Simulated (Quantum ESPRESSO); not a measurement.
# Grüneisen parameters and expansion of ScF3 (Pm-3m), part 5 of 8

Which modes of ScF3 drive its thermal expansion?

Measurements to reproduce:
- volume expansion coefficient -24 1e-6/K near room temperature (given in “Descriptors for thermal expansion in solids”, 2017, arXiv:1701.03966)

Quantum ESPRESSO 7.5; DFT LDA, scalar-relativistic, plane waves, PseudoDojo norm-conserving pseudopotentials.

So far. Step 4 (Self-consistent run): On a basis chosen for the relaxed cell the pressure is -0.011 GPa, small enough for phonons. Step 5 (Zone-centre response): The Born charges sum to zero within 3.2e-4 e; the rest is removed before use. Acoustic frequencies in this log differ from zero by the error of the sum rule, which ph.x does not impose.

### Step 6. A displaced supercell

One atom (for the harmonic constants) or a pair of atoms (for the cubic ones) is moved by a few hundredths of an ångström; the forces on all atoms give a column of force constants. The threshold is tight because the forces are small.

System of this step: ScF3. Symmetry: P4mm, No. 99, tetragonal system. The conventional cell has a = 7.941 Å, b = 7.941 Å, c = 7.941 Å, α = 90.00°, β = 90.00°, γ = 90.00°. Nearest to Sc lie 6 F at 1.97 to 2.01 Å. Nearest to Sc lie 6 F at 1.99 Å. Sc has 6 F at 1.99 Å nearest. Nearest to Sc lie 6 F at 1.99 Å. Farther neighbours and most contacts between anions are not listed.

File disp-00001.in:

```
&control
   calculation = 'scf'
   prefix = 'x'
   outdir = './tmp'
   pseudo_dir = './pseudo'
   tprnfor = .true.
   disk_io = 'none'
/
&system
   ibrav = 0
   nat = 32
   ntyp = 2
   ecutwfc = 84.0
   occupations = 'fixed'
   nbnd = 130
/
&electrons
   conv_thr = 1.0d-11
   mixing_beta = 0.7
   electron_maxstep = 100
/
ATOMIC_SPECIES
 Sc     44.9559  Sc.upf
 F      18.9984  F.upf
CELL_PARAMETERS angstrom
     7.940575924    0.000000000    0.000000000
     0.000000000    7.940575924    0.000000000
     0.000000000    0.000000000    7.940575924
ATOMIC_POSITIONS crystal
 Sc     0.002518709   0.000000000   0.000000000
 Sc     0.500000000   0.000000000   0.000000000
 Sc     0.000000000   0.500000000   0.000000000
 Sc     0.500000000   0.500000000   0.000000000
 Sc     0.000000000   0.000000000   0.500000000
 Sc     0.500000000   0.000000000   0.500000000
 Sc     0.000000000   0.500000000   0.500000000
 Sc     0.500000000   0.500000000   0.500000000
 F      0.250000000   0.000000000   0.000000000
 F      0.750000000   0.000000000   0.000000000
 F      0.250000000   0.500000000   0.000000000
 F      0.750000000   0.500000000   0.000000000
 F      0.250000000   0.000000000   0.500000000
 F      0.750000000   0.000000000   0.500000000
 F      0.250000000   0.500000000   0.500000000
 F      0.750000000   0.500000000   0.500000000
 F      0.000000000   0.250000000   0.000000000
 F      0.500000000   0.250000000   0.000000000
 F      0.000000000   0.750000000   0.000000000
 F      0.500000000   0.750000000   0.000000000
 F      0.000000000   0.250000000   0.500000000
 F      0.500000000   0.250000000   0.500000000
 F      0.000000000   0.750000000   0.500000000
 F      0.500000000   0.750000000   0.500000000
 F      0.000000000   0.000000000   0.250000000
 F      0.500000000   0.000000000   0.250000000
 F      0.000000000   0.500000000   0.250000000
 F      0.500000000   0.500000000   0.250000000
 F      0.000000000   0.000000000   0.750000000
 F      0.500000000   0.000000000   0.750000000
 F      0.000000000   0.500000000   0.750000000
 F      0.500000000   0.500000000   0.750000000
K_POINTS automatic
 2 2 2 0 0 0
```

Launch:

```
OMP_NUM_THREADS=1 mpirun -n 4 pw.x -nk 4 -in disp-00001.in > disp-00001.out
```

Output:

```text
[banner, memory and clock lines left out]
Program PWSCF v.7.5

     Message from routine setup:
     using ibrav=0 with symmetry is DISCOURAGED, use correct ibrav instead

     G-vector sticks info

     bravais-lattice index     =            0
     lattice parameter (alat)  =      15.0055  a.u.
     unit-cell volume          =    3378.7232 (a.u.)^3
     number of atoms/cell      =           32
     number of atomic types    =            2
     number of electrons       =       256.00
     number of Kohn-Sham states=          130
     kinetic-energy cutoff     =      84.0000  Ry
     charge density cutoff     =     336.0000  Ry
     scf convergence threshold =      1.0E-11
     mixing beta               =       0.7000
     number of iterations used =            8  plain     mixing
     Exchange-correlation= SLA  PW   NOGX NOGC
                           (   1   4   0   0   0   0   0)

     celldm(1)=  15.005514  celldm(2)=   0.000000  celldm(3)=   0.000000
     celldm(4)=   0.000000  celldm(5)=   0.000000  celldm(6)=   0.000000

     crystal axes: (cart. coord. in units of alat)
               a(1) = (   1.000000   0.000000   0.000000 )
               a(2) = (   0.000000   1.000000   0.000000 )
               a(3) = (   0.000000   0.000000   1.000000 )

     reciprocal axes: (cart. coord. in units 2 pi/alat)
               b(1) = (  1.000000  0.000000  0.000000 )
               b(2) = (  0.000000  1.000000  0.000000 )
               b(3) = (  0.000000  0.000000  1.000000 )

     PseudoPot. # 1 for Sc read from file:
     ./pseudo/Sc.upf
     Pseudo is Norm-conserving + core correction, Zval = 11.0
     Using radial grid of 1622 points,  6 beta functions with:
                l(1) =   0
                l(2) =   0
                l(3) =   1
                l(4) =   1
                l(5) =   2
                l(6) =   2

     PseudoPot. # 2 for F  read from file:
     ./pseudo/F.upf
     Pseudo is Norm-conserving + core correction, Zval =  7.0
     Using radial grid of  824 points,  5 beta functions with:
                l(1) =   0
                l(2) =   0
                l(3) =   1
                l(4) =   1
                l(5) =   2

     atomic species   valence    mass     pseudopotential
     Sc               11.00    44.95590     Sc( 1.00)
     F                 7.00    18.99840     F ( 1.00)

      8 Sym. Ops. (no inversion) found

   Cartesian axes

     site n.     atom                  positions (alat units)
         1        Sc     tau(   1) = (   0.0025187   0.0000000   0.0000000  )
         2        Sc     tau(   2) = (   0.5000000   0.0000000   0.0000000  )
         3        Sc     tau(   3) = (   0.0000000   0.5000000   0.0000000  )
         4        Sc     tau(   4) = (   0.5000000   0.5000000   0.0000000  )
         5        Sc     tau(   5) = (   0.0000000   0.0000000   0.5000000  )
         6        Sc     tau(   6) = (   0.5000000   0.0000000   0.5000000  )
         7        Sc     tau(   7) = (   0.0000000   0.5000000   0.5000000  )
         8        Sc     tau(   8) = (   0.5000000   0.5000000   0.5000000  )
         9        F      tau(   9) = (   0.2500000   0.0000000   0.0000000  )
        10        F      tau(  10) = (   0.7500000   0.0000000   0.0000000  )
        11        F      tau(  11) = (   0.2500000   0.5000000   0.0000000  )
        12        F      tau(  12) = (   0.7500000   0.5000000   0.0000000  )
        13        F      tau(  13) = (   0.2500000   0.0000000   0.5000000  )
        14        F      tau(  14) = (   0.7500000   0.0000000   0.5000000  )
        15        F      tau(  15) = (   0.2500000   0.5000000   0.5000000  )
        16        F      tau(  16) = (   0.7500000   0.5000000   0.5000000  )
        17        F      tau(  17) = (   0.0000000   0.2500000   0.0000000  )
        18        F      tau(  18) = (   0.5000000   0.2500000   0.0000000  )
        19        F      tau(  19) = (   0.0000000   0.7500000   0.0000000  )
        20        F      tau(  20) = (   0.5000000   0.7500000   0.0000000  )
        21        F      tau(  21) = (   0.0000000   0.2500000   0.5000000  )
        22        F      tau(  22) = (   0.5000000   0.2500000   0.5000000  )
        23        F      tau(  23) = (   0.0000000   0.7500000   0.5000000  )
        24        F      tau(  24) = (   0.5000000   0.7500000   0.5000000  )
        25        F      tau(  25) = (   0.0000000   0.0000000   0.2500000  )
        26        F      tau(  26) = (   0.5000000   0.0000000   0.2500000  )
        27        F      tau(  27) = (   0.0000000   0.5000000   0.2500000  )
        28        F      tau(  28) = (   0.5000000   0.5000000   0.2500000  )
        29        F      tau(  29) = (   0.0000000   0.0000000   0.7500000  )
        30        F      tau(  30) = (   0.5000000   0.0000000   0.7500000  )
        31        F      tau(  31) = (   0.0000000   0.5000000   0.7500000  )
        32        F      tau(  32) = (   0.5000000   0.5000000   0.7500000  )

     number of k points=     6
                       cart. coord. in units 2pi/alat
        k(    1) = (   0.0000000   0.0000000   0.0000000), wk =   0.2500000
        k(    2) = (   0.0000000   0.0000000  -0.5000000), wk =   0.5000000
        k(    3) = (   0.0000000  -0.5000000  -0.5000000), wk =   0.2500000
        k(    4) = (  -0.5000000  -0.5000000  -0.5000000), wk =   0.2500000
        k(    5) = (  -0.5000000   0.0000000   0.0000000), wk =   0.2500000
        k(    6) = (  -0.5000000   0.5000000   0.0000000), wk =   0.5000000

     Dense  grid:   351339 G-vectors     FFT dimensions: (  90,  90,  90)

     Initial potential from superposition of free atoms

     starting charge     255.9817, renormalised to     256.0000
     Starting wfcs are  176 randomized atomic wfcs

     per-process dynamical memory:   727.4 Mb

     Self-consistent Calculation

     iteration #  1     ecut=    84.00 Ry     beta= 0.70
     Davidson diagonalization with overlap
     ethr =  1.00E-02,  avg # of iterations =  2.0

     total energy              =   -1956.48169987 Ry
     estimated scf accuracy    <       4.73568255 Ry

     iteration #  2     ecut=    84.00 Ry     beta= 0.70
     Davidson diagonalization with overlap
     ethr =  1.85E-03,  avg # of iterations =  5.7

     total energy              =   -1957.48507750 Ry
     estimated scf accuracy    <       5.91940120 Ry

     iteration #  3     ecut=    84.00 Ry     beta= 0.70
     Davidson diagonalization with overlap
     ethr =  1.85E-03,  avg # of iterations =  4.0

     total energy              =   -1958.72392733 Ry
     estimated scf accuracy    <       0.02092450 Ry

     iteration #  4     ecut=    84.00 Ry     beta= 0.70
[...]
estimated scf accuracy    <       0.01104859 Ry

     iteration #  6     ecut=    84.00 Ry     beta= 0.70
     Davidson diagonalization with overlap
     ethr =  4.32E-06,  avg # of iterations =  5.3

     total energy              =   -1958.76527926 Ry
     estimated scf accuracy    <       0.00251877 Ry

     iteration #  7     ecut=    84.00 Ry     beta= 0.70
     Davidson diagonalization with overlap
     ethr =  9.84E-07,  avg # of iterations =  3.3

     total energy              =   -1958.76537955 Ry
     estimated scf accuracy    <       0.00030644 Ry

     iteration #  8     ecut=    84.00 Ry     beta= 0.70
     Davidson diagonalization with overlap
     ethr =  1.20E-07,  avg # of iterations =  6.0

     total energy              =   -1958.76558098 Ry
     estimated scf accuracy    <       0.00022797 Ry

     iteration #  9     ecut=    84.00 Ry     beta= 0.70
     Davidson diagonalization with overlap
     ethr =  8.90E-08,  avg # of iterations =  2.8

     total energy              =   -1958.76558876 Ry
     estimated scf accuracy    <       0.00003061 Ry

     iteration # 10     ecut=    84.00 Ry     beta= 0.70
     Davidson diagonalization with overlap
     ethr =  1.20E-08,  avg # of iterations =  5.3

     total energy              =   -1958.76560818 Ry
     estimated scf accuracy    <       0.00000791 Ry

     iteration # 11     ecut=    84.00 Ry     beta= 0.70
     Davidson diagonalization with overlap
     ethr =  3.09E-09,  avg # of iterations =  2.0

     total energy              =   -1958.76560775 Ry
     estimated scf accuracy    <       0.00000242 Ry

     iteration # 12     ecut=    84.00 Ry     beta= 0.70
     Davidson diagonalization with overlap
     ethr =  9.47E-10,  avg # of iterations =  4.3

     total energy              =   -1958.76560819 Ry
     estimated scf accuracy    <       0.00000016 Ry

     iteration # 13     ecut=    84.00 Ry     beta= 0.70
     Davidson diagonalization with overlap
     ethr =  6.43E-11,  avg # of iterations =  5.0

     total energy              =   -1958.76560826 Ry
     estimated scf accuracy    <       0.00000001 Ry

     iteration # 14     ecut=    84.00 Ry     beta= 0.70
     Davidson diagonalization with overlap
     ethr =  3.98E-12,  avg # of iterations =  5.8

     total energy              =   -1958.76560826 Ry
     estimated scf accuracy    <          1.3E-09 Ry

     iteration # 15     ecut=    84.00 Ry     beta= 0.70
     Davidson diagonalization with overlap
     ethr =  5.03E-13,  avg # of iterations =  4.2

     total energy              =   -1958.76560826 Ry
     estimated scf accuracy    <          3.3E-10 Ry

     iteration # 16     ecut=    84.00 Ry     beta= 0.70
     Davidson diagonalization with overlap
     ethr =  1.30E-13,  avg # of iterations =  4.7

     total energy              =   -1958.76560826 Ry
     estimated scf accuracy    <          5.6E-11 Ry

     iteration # 17     ecut=    84.00 Ry     beta= 0.70
     Davidson diagonalization with overlap
     ethr =  1.00E-13,  avg # of iterations =  2.3

     End of self-consistent calculation

          k = 0.0000 0.0000 0.0000 ( 43819 PWs)   bands (ev):

   -45.4972 -45.4912 -45.4911 -45.4911 -45.4852 -45.4851 -45.4851 -45.4791
   -25.0043 -25.0032 -25.0032 -24.9978 -24.9963 -24.9963 -24.9963 -24.9961
   -24.9961 -24.9901 -24.9894 -24.9894 -24.4986 -24.4981 -24.4981 -24.4934
   -24.4928 -24.4928 -24.4927 -24.4926 -24.4926 -24.4876 -24.4873 -24.4873
   -20.0171 -19.9169 -19.9155 -19.9154 -19.8175 -19.8160 -19.8160 -19.7378
   -19.7367 -19.7316 -19.7305 -19.7303 -18.8066 -18.8066 -18.8056 -18.8008
   -18.8008 -18.8007 -18.8006 -18.8006 -18.7982 -18.7951 -18.7951 -18.7918
    -3.5439  -3.5418  -3.5417  -3.5404  -3.5366  -3.5352  -3.5352  -3.5037
    -3.5020  -3.5017  -3.4950  -3.4939  -2.8223  -2.8223  -2.8209  -2.7634
    -2.7634  -2.7620  -2.1131  -2.1131  -2.1119  -1.8843  -1.8843  -1.8833
    -1.8833  -1.8833  -1.8814  -1.6800  -1.6800  -1.6730  -1.6461  -1.6461
    -1.6445  -1.5876  -1.5876  -1.5857  -1.5856  -1.5856  -1.5856  -1.5647
    -1.5647  -1.5613  -1.5613  -1.5613  -1.5613  -1.3631  -1.3631  -1.3631
    -1.3631  -1.3574  -1.3574  -1.1087  -1.1076  -1.1076  -0.9747  -0.9738
    -0.9738  -0.9259  -0.9259  -0.9259  -0.9254  -0.9248  -0.9248  -0.9121
    -0.9120  -0.9120  -0.3635  -0.3623  -0.3623  -0.3582  -0.3560  -0.3560
     6.0372   6.0377

          k = 0.0000 0.0000-0.5000 ( 43844 PWs)   bands (ev):

[...]
6.0595   6.0598

          k = 0.0000-0.5000-0.5000 ( 44004 PWs)   bands (ev):

[...]
6.5338   6.5379

          k =-0.5000-0.5000-0.5000 ( 43976 PWs)   bands (ev):

[...]
6.9166   6.9180

          k =-0.5000 0.0000 0.0000 ( 43844 PWs)   bands (ev):

[...]
6.0591   6.0598

          k =-0.5000 0.5000 0.0000 ( 44004 PWs)   bands (ev):

[...]
-2.7362  -2.7220  -2.7197  -2.7046  -2.6949  -2.6764  -2.6761  -2.6683
    -2.6663  -2.6599  -2.6574  -2.5976  -2.4910  -2.4743  -2.4719  -2.4604
    -2.3498  -2.3371  -2.3357  -2.3222  -2.0887  -2.0481  -2.0471  -2.0320
    -2.0162  -1.9985  -1.9972  -1.9834  -1.9752  -1.9736  -1.9665  -1.9615
    -1.3202  -1.2866  -1.2834  -1.2599  -1.2535  -1.2526  -1.2492  -1.2478
    -1.2143  -1.2142  -1.2120  -1.2116  -1.1665  -1.1505  -1.1484  -1.1248
    -0.8045  -0.7629  -0.7624  -0.7498  -0.7478  -0.7368  -0.7349  -0.7269
    -0.7138  -0.7122  -0.6998  -0.6916  -0.5875  -0.5748  -0.5729  -0.5549
     6.5297   6.5459

     highest occupied, lowest unoccupied level (ev):    -0.3560    6.0372

!    total energy              =   -1958.76560826 Ry
     estimated scf accuracy    <          8.4E-12 Ry

     The total energy is the sum of the following terms:
     one-electron contribution =   -1258.04436703 Ry
     hartree contribution      =     728.11944128 Ry
     xc contribution           =    -388.18502236 Ry
     ewald contribution        =   -1040.65566015 Ry

     convergence has been achieved in  17 iterations

     Forces acting on atoms (cartesian axes, Ry/au):

     atom    1 type  1   force =    -0.01531552    0.00000000    0.00000000
     atom    2 type  1   force =     0.00757873    0.00000000    0.00000000
     atom    3 type  1   force =    -0.00057978    0.00000000    0.00000000
     atom    4 type  1   force =     0.00051884    0.00000000    0.00000000
     atom    5 type  1   force =    -0.00057978    0.00000000    0.00000000
     atom    6 type  1   force =     0.00051884    0.00000000    0.00000000
     atom    7 type  1   force =    -0.00018265    0.00000000    0.00000000
     atom    8 type  1   force =     0.00017447    0.00000000    0.00000000
     atom    9 type  2   force =     0.00429876    0.00000000    0.00000000
     atom   10 type  2   force =     0.00341720    0.00000000    0.00000000
     atom   11 type  2   force =    -0.00000018    0.00000000    0.00000000
     atom   12 type  2   force =    -0.00001548    0.00000000    0.00000000
     atom   13 type  2   force =    -0.00000018    0.00000000    0.00000000
     atom   14 type  2   force =    -0.00001548    0.00000000    0.00000000
     atom   15 type  2   force =     0.00000194    0.00000000    0.00000000
     atom   16 type  2   force =    -0.00000426    0.00000000    0.00000000
[...]
atom   25 type  2   force =     0.00060015    0.00000000   -0.00003570
     atom   26 type  2   force =    -0.00056307    0.00000000   -0.00000548
     atom   27 type  2   force =     0.00007772    0.00000000    0.00000285
     atom   28 type  2   force =    -0.00006868    0.00000000   -0.00000122
     atom   29 type  2   force =     0.00060015    0.00000000    0.00003570
     atom   30 type  2   force =    -0.00056307    0.00000000    0.00000548
     atom   31 type  2   force =     0.00007772    0.00000000   -0.00000285
     atom   32 type  2   force =    -0.00006868    0.00000000    0.00000122

     Total force =     0.018061     Total SCF correction =     0.000016
     Message from routine punch:
     Nothing written, as per user request (disk_io='none')
```

Wall time 12 min (4 MPI ranks of Arm Neoverse V1, shared host); 50 min of CPU time.

Numbers from this step:

```
gap on the k-mesh : 6.393 eV
```

Force (size) by element, in eV/Å:

| element | atoms | mean | spread (r.m.s.) | least | largest |
| --- | --- | --- | --- | --- | --- |
| Sc | 8 | 0.082 | 0.132 | 0.004 | 0.394 |
| F | 24 | 0.014 | 0.027 | 0.000 | 0.111 |

The atoms with the largest values:

```csv
atom,"x, y, z (Å)",force (eV/Å)
Sc1,"0.02, 0.00, 0.00","-0.394, 0.000, 0.000"
Sc2,"3.97, 0.00, 0.00","0.195, 0.000, 0.000"
F9,"1.99, 0.00, 0.00","0.111, 0.000, 0.000"
F10,"5.96, 0.00, 0.00","0.088, 0.000, 0.000"
F25,"0.00, 0.00, 1.99","0.015, 0.000, -0.001"
F29,"0.00, 0.00, 5.96","0.015, 0.000, 0.001"
F19,"0.00, 5.96, 0.00","0.015, 0.001, 0.000"
F17,"0.00, 1.99, 0.00","0.015, -0.001, 0.000"
```

At this level the gap is 6.39 eV on the k-mesh of the self-consistent run, which can miss the band edges.

### Step 7. A displaced supercell

One atom (for the harmonic constants) or a pair of atoms (for the cubic ones) is moved by a few hundredths of an ångström; the forces on all atoms give a column of force constants. The threshold is tight because the forces are small.

disp-00002.in, as its differences from disp-00001.in of step 6:

```diff
@@ -29,3 +29,3 @@
 ATOMIC_POSITIONS crystal
- Sc     0.002518709   0.000000000   0.000000000
+ Sc     0.000000000   0.000000000   0.000000000
  Sc     0.500000000   0.000000000   0.000000000
@@ -37,3 +37,3 @@
  Sc     0.500000000   0.500000000   0.500000000
- F      0.250000000   0.000000000   0.000000000
+ F      0.251780996   0.001780996   0.000000000
  F      0.750000000   0.000000000   0.000000000
```

Launch:

```
OMP_NUM_THREADS=1 mpirun -n 4 pw.x -nk 4 -in disp-00002.in > disp-00002.out
```

Output:

```text
[banner, memory and clock lines left out]
Program PWSCF v.7.5

     Message from routine setup:
     using ibrav=0 with symmetry is DISCOURAGED, use correct ibrav instead

     G-vector sticks info

     bravais-lattice index     =            0
     lattice parameter (alat)  =      15.0055  a.u.
     unit-cell volume          =    3378.7232 (a.u.)^3
     number of atoms/cell      =           32
     number of atomic types    =            2
     number of electrons       =       256.00
[...]
atom    1 type  1   force =     0.00252415    0.00045064    0.00000000
     atom    2 type  1   force =     0.00291828    0.00039402    0.00000000
     atom    3 type  1   force =    -0.00000792   -0.00039210    0.00000000
[...]
atom   31 type  2   force =     0.00000091    0.00003200    0.00008362
     atom   32 type  2   force =     0.00000028    0.00003268   -0.00008471

     Total force =     0.011399     Total SCF correction =     0.000008
     Message from routine punch:
     Nothing written, as per user request (disk_io='none')
[key lines of the parts left out:]
!    total energy              =   -1958.76575061 Ry
convergence has been achieved in  16 iterations
```

Wall time 14 min (4 MPI ranks); 54 min of CPU time.

(Part 5 of 8 ends here.)

[Logs are printed without paths, hosts, clocks, repeated set-up lines and the standing remarks that a program may print on its own settings, such as how far it seeks lower states.]

[Hosts, paths, dates, database ids (printed as entryN), source tags and the programs' standing remarks are cut or masked in the printed files.]

[A step with changed settings may run another functional than the one named; its input shows which.]

[Pressures of single members of a volume series are the stress at the run's cutoff; with an incomplete basis they can lie off −dE/dV of the same runs, and they are not shown converged.]
